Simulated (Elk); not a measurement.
# CeNiC2: spin-resolved bands and density of states, part 2 of 2

Aim: the bands and densities of states of CeNiC2 in the lowest state of several starts.

Elk 11.2.3 (patched build); PBE with U = 6.70 eV, J = 0.70 eV on Ce f; all-electron APW+lo, Dirac cores, scalar-relativistic bands.

So far. Step 2 (Ground-state run): The moments seeded on 2 Ni atoms fell under 0.15 μB.

**3. Levels along a path and on the mesh**

The potential is kept. Point names follow a standard table for this cell's lattice and can differ from other conventions. The density of states is interpolated from the levels on the mesh (so its value at the Fermi level can differ from the smeared one of the ground-state run), and the bands are solved anew along a path of special points.

Contents of elk.in:

```
tasks
  10
  20
  15

xctype
  20

reducebf
  0.6

epsengy
  1e-05

maxscl
  100

rgkmax
  7.0

nempty
  8

swidth
  0.003

lmaxi
  3

spinpol
  .true.

sppath
  './'

avec
  7.30014053970 0.00000000000 0.00000000000
  0.00000000000 8.52071299651 11.44959822412
  0.00000000000 0.00000000000 11.44959822412

atoms
  3
  'Ce.in'
  2
  0.0000000000 0.0000000000 0.9933555900   0.000000 0.000000 -0.000100
  0.0000000000 0.5000000000 0.9933555900   0.000000 0.000000 0.000100
  'Ni.in'
  2
  0.5000000000 0.0000000000 0.5989025200   0.000000 0.000000 0.000100
  0.5000000000 0.5000000000 0.5989025200   0.000000 0.000000 -0.000100
  'C.in'
  4
  0.5000000000 0.1526414150 0.1370295300   0.000000 0.000000 0.000000
  0.5000000000 0.6526414150 0.1370295300   0.000000 0.000000 0.000000
  0.5000000000 0.8473585850 0.4423123600   0.000000 0.000000 0.000000
  0.5000000000 0.3473585850 0.4423123600   0.000000 0.000000 0.000000

ngridk
  8 4 8

dft+u
  1 1
  1 3 0.246220 0.025725

wplot
  300 60 1
  -0.35000 0.25000

plot1d
  7 84
  0.00000000 0.00000000 0.00000000
  0.50000000 0.00000000 0.00000000
  0.50000000 0.50000000 0.00000000
  0.00000000 0.50000000 0.00000000
  0.00000000 0.00000000 0.00000000
  0.00000000 0.50000000 0.50000000
  0.50000000 0.50000000 0.50000000
```

Command:

```sh
$ OMP_NUM_THREADS=8 elk
```

Log:

```text
┌─────────────────────────────────┐
│ Elk code version 11.2.3 started │
└─────────────────────────────────┘

Info(readinput): the functional depends on the density's gradient
 muffin-tin radial points multiplied by    2.00000
 (not where nrmtscf is given)

┌───────────────────┐
│ Current task : 10 │
└───────────────────┘
Info(checkmt): changed muffin-tin radius of species 2 (Ni) from   2.4000 to   2.3692
Info(checkmt): changed muffin-tin radius of species 3 (C) from   1.8000 to   1.2592

Info(findsymcrys): atomic basis shift (lattice) :
   0.000000000       0.000000000      0.6644410000E-02
See GEOMETRY.OUT for new atomic positions

Info(writedos):
 Total density of states written to TDOS.OUT

 Partial density of states written to PDOS_Sss_Aaaaa.OUT
 for all species and atoms

 Spin-quantisation axis :    0.000000000       0.000000000       1.000000000

 Eigenvalues of a random matrix symmetrised with the site
 symmetries in the Yₗₘ basis written to ELMIREP.OUT for all
 species and atoms. Degenerate eigenvalues correspond to
 irreducible representations of each site symmetry group

 Interstitial density of states written to IDOS.OUT

 Fermi energy is at zero in plots

 DOS units are states/Hartree/unit cell

┌───────────────────┐
│ Current task : 20 │
└───────────────────┘

Info(bandstr):
 Band structure plot written to BAND.OUT

 Fermi energy is at zero in plot

 Vertex location lines written to BANDLINES.OUT

┌───────────────────┐
│ Current task : 15 │
└───────────────────┘

Warning(init1): few empty states an atom for a second variation :    8.000000000
 they are its basis, with spin, DFT+U, afieldc (12 by default), in Hartree-Fock and RDMFT; 30 and more for pressures

Warning(linengy): could not find 1 linearisation energies in s.c. loop 1

Info(writelsj):
 muffin-tin L, S and J expectation values written to LSJ.OUT

┌──────────────────┐
│ Elk code stopped │
└──────────────────┘
```

The job ended after 1.9 min (8 threads of Arm Neoverse V1, shared host; peak memory 1.9 GiB).

Electronic bands along the path, in eV, zero at the Fermi level; # counts the bands kept:

```csv
point,up #20,up #21,up #22,up #23,down #20,down #21,down #22,down #23
Γ,0.25,0.57,1.28,1.50,0.25,0.57,1.28,1.50
0.53 of the way,0.00,0.08,0.46,0.88,0.00,0.08,0.46,0.88
X,-0.68,-0.26,0.13,1.20,-0.68,-0.26,0.13,1.20
0.46 of the way,-0.64,0.02,0.94,1.95,-0.64,0.02,0.94,1.95
S,-0.43,-0.40,2.26,2.31,-0.43,-0.40,2.26,2.31
halfway,-0.05,0.10,1.99,2.02,-0.05,0.10,1.99,2.02
Y,-0.07,0.13,1.59,1.60,-0.07,0.13,1.59,1.60
0.54 of the way,0.24,0.51,1.40,1.50,0.24,0.51,1.40,1.50
Γ,0.25,0.57,1.28,1.50,0.25,0.57,1.28,1.50
halfway,0.35,0.69,1.31,1.55,0.35,0.69,1.31,1.55
Z,0.99,1.01,1.31,1.35,0.99,1.01,1.31,1.35
halfway,0.45,0.51,1.09,1.13,0.45,0.51,1.09,1.13
U,-0.04,-0.02,0.38,0.46,-0.04,-0.02,0.38,0.46
```

The density of states has structure finer than the step of the table below, so its rows give means over 0.5 eV, whole bins alone (the curve runs from -9.52 to 6.75 eV). Peaks (eV: height): up = down -2.72: 8.61, -2.07: 8.91, 3.37: 8.90, 4.03: 13.3; Ce1 f up -2.23: 2.24, 3.37: 5.61, 4.03: 4.43; Ce1 f down 3.86: 6.72, 5.71: 1.91; Ni3 d up -5.01: 0.401, -2.72: 2.94, -2.07: 2.73, -1.47: 1.35; Ni3 d down -5.22: 0.377, -2.72: 2.78, -2.07: 2.99, -1.47: 1.41.

Table of density of states by energy, zero at the Fermi level; means over each step; values in states/eV/cell:

```csv
energy (eV),up = down,Ce1 f up,Ce1 f down,Ni3 d up,Ni3 d down,C5 p up,C5 p down
-9.0,0.271,5.0e-4,3.6e-4,0.00811,0.00791,0.00393,0.00446
-8.5,2.62,0.00916,0.00487,0.115,0.116,0.0390,0.0402
-8.0,1.04,0.00529,0.00316,0.0620,0.0606,0.0170,0.0154
-7.5,0.0818,2.8e-4,2.8e-4,0.00222,0.00232,0.00191,0.00187
-7.0,0.446,9.2e-4,8.6e-4,0.0228,0.0230,0.0208,0.0203
-6.5,1.01,0.00209,0.00179,0.0761,0.0771,0.0543,0.0506
-6.0,2.06,0.00426,0.00332,0.219,0.216,0.114,0.112
-5.5,2.41,0.00983,0.00436,0.225,0.222,0.111,0.137
-5.0,3.69,0.0232,0.0107,0.357,0.340,0.199,0.199
-4.5,2.31,0.0164,0.00886,0.193,0.214,0.148,0.128
-4.0,0.0712,9.4e-4,5.0e-4,0.00426,0.00431,0.00449,0.00427
-3.5,1.56,0.0542,0.00354,0.424,0.452,0.0333,0.0300
-3.0,4.70,0.264,0.0136,1.38,1.32,0.0645,0.0639
-2.5,5.97,0.610,0.0139,2.05,1.92,0.0359,0.0375
-2.0,5.82,0.907,0.0119,1.76,1.89,0.0499,0.0495
-1.5,3.00,0.0423,0.0132,0.923,0.965,0.0535,0.0507
-1.0,0.987,0.0313,0.00723,0.267,0.261,0.0188,0.0230
-0.5,1.04,0.0166,0.00568,0.150,0.135,0.0180,0.0208
0.0,1.93,0.0229,0.0130,0.253,0.235,0.0322,0.0360
0.5,1.01,0.0178,0.0112,0.132,0.144,0.0197,0.0178
1.0,1.43,0.0468,0.0358,0.165,0.178,0.0315,0.0344
1.5,2.41,0.122,0.0837,0.254,0.259,0.0659,0.0644
2.0,2.10,0.194,0.111,0.172,0.177,0.0554,0.0540
2.5,2.07,0.470,0.164,0.106,0.0945,0.0358,0.0341
3.0,3.79,2.04,0.342,0.0757,0.0816,0.0342,0.0349
3.5,8.05,3.57,2.34,0.0883,0.0856,0.0434,0.0392
4.0,12.1,3.56,6.05,0.127,0.132,0.0601,0.0611
4.5,4.29,0.968,1.68,0.0517,0.0489,0.0471,0.0454
5.0,2.40,0.215,0.510,0.0387,0.0355,0.0331,0.0276
5.5,3.83,0.170,0.997,0.0691,0.0693,0.0503,0.0513
6.0,3.18,0.0922,0.700,0.0625,0.0705,0.0629,0.0708
```

**4. Outcome**

| Quantity | Value |
| --- | --- |
| state | antiferromagnetic |
| largest moment | 0.977 μB |

Right at the Fermi level (the table gives means over its steps) the density of states is 2.1 states/eV a cell for spin up and 2.1 for spin down. Within the window shown, the centres of the Ce1 f states of the two spins lie 1.4 eV apart, a rough measure of the splitting of the spins, to which the U adds. The state is the lowest of the starts that converged. These are Kohn–Sham levels without spin–orbit coupling. Open f shells have many stationary orbital fillings, so the state need not be the lowest, and spin-only moments miss the orbital part. A linearisation energy was not found in some loops, which can move the energies.

[Logs and program files are shortened in this print: banners, set-up blocks, solver, clock and traceback lines can be left out without a mark of their own.]

[Logs are printed without paths, hosts, clocks, repeated set-up lines and the standing remarks that a program may print on its own settings, such as how far it seeks lower states.]

[Hosts, paths, dates, database ids (printed as entryN), source tags and the programs' standing remarks are cut or masked in the printed files.]

[Where a cell is said to come from a database of computed structures, the database is the Materials Project.]
